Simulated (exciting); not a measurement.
# Electron–core-hole interaction in the Ba L₃ spectrum of Ba2ZnN2, part 3 of 3

Wanted: the near-edge spectrum and the bound core excitons at the Ba L₃ edge of Ba2ZnN2.

exciting sodium; X-ray absorption, core-level Bethe-Salpeter equation, exchange and statically screened direct term, Tamm-Dancoff, all-electron LAPW+lo LDA.

So far. Step 5 (Independent particles): Maxima (height): 7.6 eV (0.85) and 17.5 eV (0.46). The spectrum differs from the singlet run by 51 % r.m.s. Moving the earlier curve by +3.7 eV leaves 18 %. The highest maximum lies at 7.6 eV (0.85), against 2.8 eV (1.00). Step 6 (Exchange alone): Maxima (height): 7.6 eV (0.85) and 17.5 eV (0.46). The spectrum is that of the independent-particle run within 1 %.

## Step 8: Local-field cutoff

Changed against the first singlet run: cutoff of the screened term (bohr⁻¹) from 3 to 4.

The input, input.xml:

```
<input>
  <title>Ba2ZnN2</title>
  <structure speciespath="." autormt="false" epslat="1.0e-5">
    <crystal>
      <basevect>-3.9230714340 3.9230714340 12.3351872762</basevect>
      <basevect>3.9230714340 -3.9230714340 12.3351872762</basevect>
      <basevect>3.9230714340 3.9230714340 -12.3351872762</basevect>
    </crystal>
    <species speciesfile="Ba.xml" rmt="2.153">
      <atom coord="0.6557000000 0.6557000000 0.0000000000"/>
      <atom coord="0.3443000000 0.3443000000 0.0000000000"/>
    </species>
    <species speciesfile="Zn.xml" rmt="1.957">
      <atom coord="0.0000000000 0.0000000000 0.0000000000"/>
    </species>
    <species speciesfile="N.xml" rmt="1.419">
      <atom coord="0.8589000000 0.8589000000 0.0000000000"/>
      <atom coord="0.1411000000 0.1411000000 0.0000000000"/>
    </species>
  </structure>
  <groundstate do="skip" xctype="LDA_PW" ngridk="3 3 4" rgkmax="7" gmaxvr="15" nempty="8" swidth="0.001" maxscl="100" epsengy="1e-5"/>
  <xs xstype="BSE" ngridk="2 2 3" ngridq="2 2 3" vkloff="0.097 0.273 0.493" rgkmax="7" nempty="66" gqmax="4" lmaxapwwf="5" lmaxemat="3" broad="0.06100" tevout="true">
    <energywindow intv="188.856 190.473" points="439"/>
    <screening screentype="full" nempty="94"/>
    <BSE xas="true" xasspecies="1" xasatom="1" xasedge="L3" bsetype="singlet" nstlxas="1 62"/>
    <qpointset>
      <qpoint>0 0 0</qpoint>
    </qpointset>
    <plan>
      <doonly task="xsgeneigvec"/>
      <doonly task="screen"/>
      <doonly task="scrcoulint"/>
    </plan>
  </xs>
</input>
```

The input, input.xml for the exchange start (cutoff and plan only):

```
  gqmax="2"
  <plan>
    <doonly task="exccoulint"/>
  </plan>
```

The input, input.xml for the last start (plan only):

```
  <plan>
    <doonly task="bse"/>
  </plan>
```

Run with:

```console
$ OMP_NUM_THREADS=1 mpirun -n 4 exciting
$ OMP_NUM_THREADS=1 mpirun -n 4 exciting
$ OMP_NUM_THREADS=4 exciting
```

Numbers of over 12 decimals in the logs are rounded to 6 here.

The log of the run:

```text
| EXCITING SODIUM started for task xsgeneigvec ( 301)                          =
One-shot GS runs for BSE calculations
One-shot GS runs for k+qmt/2 grids
Info(xsgeneigvec): Generating eigenvectors for Q-point      1
Info(xsgeneigvec): Generation of eigenvectors finished
| EXCITING SODIUM started for task screen ( 430)                               =
Info(screenlauncher): Calculating screening for unshifted q-grid.
Info(screenlauncher): Number of q points:       6
Info(screenlauncher): lowest (partially)  unoccupied state:     35
[...]
Info(setup_bse_block): Setting up RR part of hamiltonian
Info(setup_bse_block): Singlet spin state
Info(bse): Diagonalizing RR Hamiltonian (TDA)
Info(bse): Invoking Lapack routine ZHEEVR
      2976 eigen solutions found in the interval:
         i1=       1 i2=    2976
Info(bse): Writing excition energies and oscillator strengths to text file.
Info(makespectrum_dist): Making spectrum using formula for coupling with time reversed AR basis.
Info(makespectrum_dist): Using formalism for vanishing momentum transfer.
Info(writederived): Writing quantities derived from the macroscopic dielectric function.
Info(bselauncher): Spectrum finished for iqmt=  1
Info(bselauncher): All done for BSE type singlet
```

The job ended after 26 min (4 MPI ranks of Intel Xeon at 2.70GHz, shared host).

The spectrum differs from the singlet run by 7 % r.m.s. The highest maximum lies at 2.5 eV (1.03), against 2.8 eV (1.00). The first bright state moves from -0.38 to -0.42 eV. The kernels miss the short-range part of the Coulomb interaction, its components above their cutoff.

| E (eV) | first run | this run |
| --- | --- | --- |
| -11.0 | 0.03 | 0.03 |
| -10.0 | 0.03 | 0.04 |
| -9.0 | 0.04 | 0.04 |
| -8.0 | 0.05 | 0.05 |
| -7.0 | 0.06 | 0.06 |
| -6.0 | 0.07 | 0.08 |
| -5.0 | 0.10 | 0.10 |
| -4.0 | 0.13 | 0.14 |
| -3.0 | 0.18 | 0.20 |
| -2.0 | 0.28 | 0.31 |
| -1.0 | 0.45 | 0.52 |
| 0.0 | 0.68 | 0.77 |
| 1.0 | 0.84 | 0.92 |
| 2.0 | 0.96 | 1.01 |
| 3.0 | 1.00 | 1.01 |
| 4.0 | 0.91 | 0.88 |
| 5.0 | 0.78 | 0.74 |
| 6.0 | 0.67 | 0.63 |
| 7.0 | 0.58 | 0.54 |
| 8.0 | 0.47 | 0.44 |
| 9.0 | 0.37 | 0.35 |
| 10.0 | 0.31 | 0.30 |
| 11.0 | 0.29 | 0.28 |
| 12.0 | 0.29 | 0.28 |
| 13.0 | 0.30 | 0.29 |
| 14.0 | 0.32 | 0.31 |
| 15.0 | 0.35 | 0.34 |
| 16.0 | 0.36 | 0.35 |
| 17.0 | 0.35 | 0.34 |
| 18.0 | 0.33 | 0.31 |
| 19.0 | 0.31 | 0.30 |
| 20.0 | 0.32 | 0.30 |
| 21.0 | 0.32 | 0.31 |
| 22.0 | 0.31 | 0.30 |
| 23.0 | 0.29 | 0.28 |

## Step 9: From independent particles to the full kernel

| level | curve passes 0.15 (eV) | highest maximum (eV) | its height |
| --- | --- | --- | --- |
| IP | -0.5 | 7.6 | 0.85 |
| RPA | -0.5 | 7.6 | 0.85 |
| singlet | -3.5 | 2.8 | 1.00 |

| E (eV) | IP | RPA | singlet |
| --- | --- | --- | --- |
| -11.0 | 0.02 | 0.02 | 0.03 |
| -10.0 | 0.02 | 0.02 | 0.03 |
| -9.0 | 0.02 | 0.02 | 0.04 |
| -8.0 | 0.03 | 0.03 | 0.05 |
| -7.0 | 0.03 | 0.03 | 0.06 |
| -6.0 | 0.04 | 0.04 | 0.07 |
| -5.0 | 0.04 | 0.04 | 0.10 |
| -4.0 | 0.05 | 0.05 | 0.13 |
| -3.0 | 0.07 | 0.07 | 0.18 |
| -2.0 | 0.09 | 0.09 | 0.28 |
| -1.0 | 0.12 | 0.12 | 0.45 |
| 0.0 | 0.18 | 0.18 | 0.68 |
| 1.0 | 0.26 | 0.26 | 0.84 |
| 2.0 | 0.37 | 0.37 | 0.96 |
| 3.0 | 0.49 | 0.49 | 1.00 |
| 4.0 | 0.61 | 0.61 | 0.91 |
| 5.0 | 0.72 | 0.72 | 0.78 |
| 6.0 | 0.79 | 0.79 | 0.67 |
| 7.0 | 0.84 | 0.84 | 0.58 |
| 8.0 | 0.84 | 0.84 | 0.47 |
| 9.0 | 0.72 | 0.72 | 0.37 |
| 10.0 | 0.55 | 0.55 | 0.31 |
| 11.0 | 0.44 | 0.44 | 0.29 |
| 12.0 | 0.38 | 0.38 | 0.29 |
| 13.0 | 0.37 | 0.37 | 0.30 |
| 14.0 | 0.37 | 0.37 | 0.32 |
| 15.0 | 0.39 | 0.39 | 0.35 |
| 16.0 | 0.43 | 0.43 | 0.36 |
| 17.0 | 0.45 | 0.45 | 0.35 |
| 18.0 | 0.45 | 0.45 | 0.33 |
| 19.0 | 0.43 | 0.43 | 0.31 |
| 20.0 | 0.41 | 0.41 | 0.32 |
| 21.0 | 0.41 | 0.41 | 0.32 |
| 22.0 | 0.43 | 0.43 | 0.31 |
| 23.0 | 0.42 | 0.42 | 0.29 |

## Step 10: Results

* absorber and edge: Ba L₃, atom 1
* surroundings: 1 N at 2.65 Å and 4 N at 2.94 Å (distorted square pyramidal, site symmetry 4mm)
* first bright state: -0.38 eV from the Kohn–Sham onset, on this mesh
* highest maximum: 2.8 eV
* cost of the BSE run: 29 min on 4 MPI ranks of Intel Xeon at 2.70GHz, shared host; the last task ran on as many threads

Is a core exciton bound? Undecided on this mesh: the first bright state (over 5 % of the brightest) lies at -0.38 eV from the Kohn–Sham onset and at -0.52 eV from the lowest bare transition of its own mesh; weaker or dark states reach down to -4.39 eV. Changing the half width (eV) from 1.66 to 0.41 alters the spectrum by 32 % r.m.s. Changing the cutoff of the screened term (bohr⁻¹) from 3 to 4 alters the spectrum by 7 % r.m.s. Exchange alone changes the independent-particle spectrum by 0.0 % r.m.s. Binding energies aren't converged on 12 k points, and fine structure above the first lines is partly noise of the mesh. Exchange and the short-range direct term aren't converged in the kernel cutoff. The zero comes from the unshifted 3×3×4 ground-state mesh; it is exact only where the band minimum lies on that mesh. The conduction states carry no spin here, so the exchange coupling to the spinor core hole is only partly held. This core level is treated alone, with no coupling to its spin–orbit partner. The Kohn–Sham onset, 5151 eV, is no photon energy (tabulated edge of the element: 5247 eV): the scale needs a rigid shift. No quasiparticle correction widens the gap or stretches the bands. Vibrations and energy-dependent lifetimes are left out. The structure is a published determination, not relaxed.

[Banner, clock and machine lines of the logs are left out without a mark of their own.]

[Logs are printed without paths, hosts, clocks, repeated set-up lines and the standing remarks that a program may print on its own settings, such as how far it seeks lower states.]

[Hosts, paths, dates, database ids (printed as entryN), source tags and the programs' standing remarks are cut or masked in the printed files.]
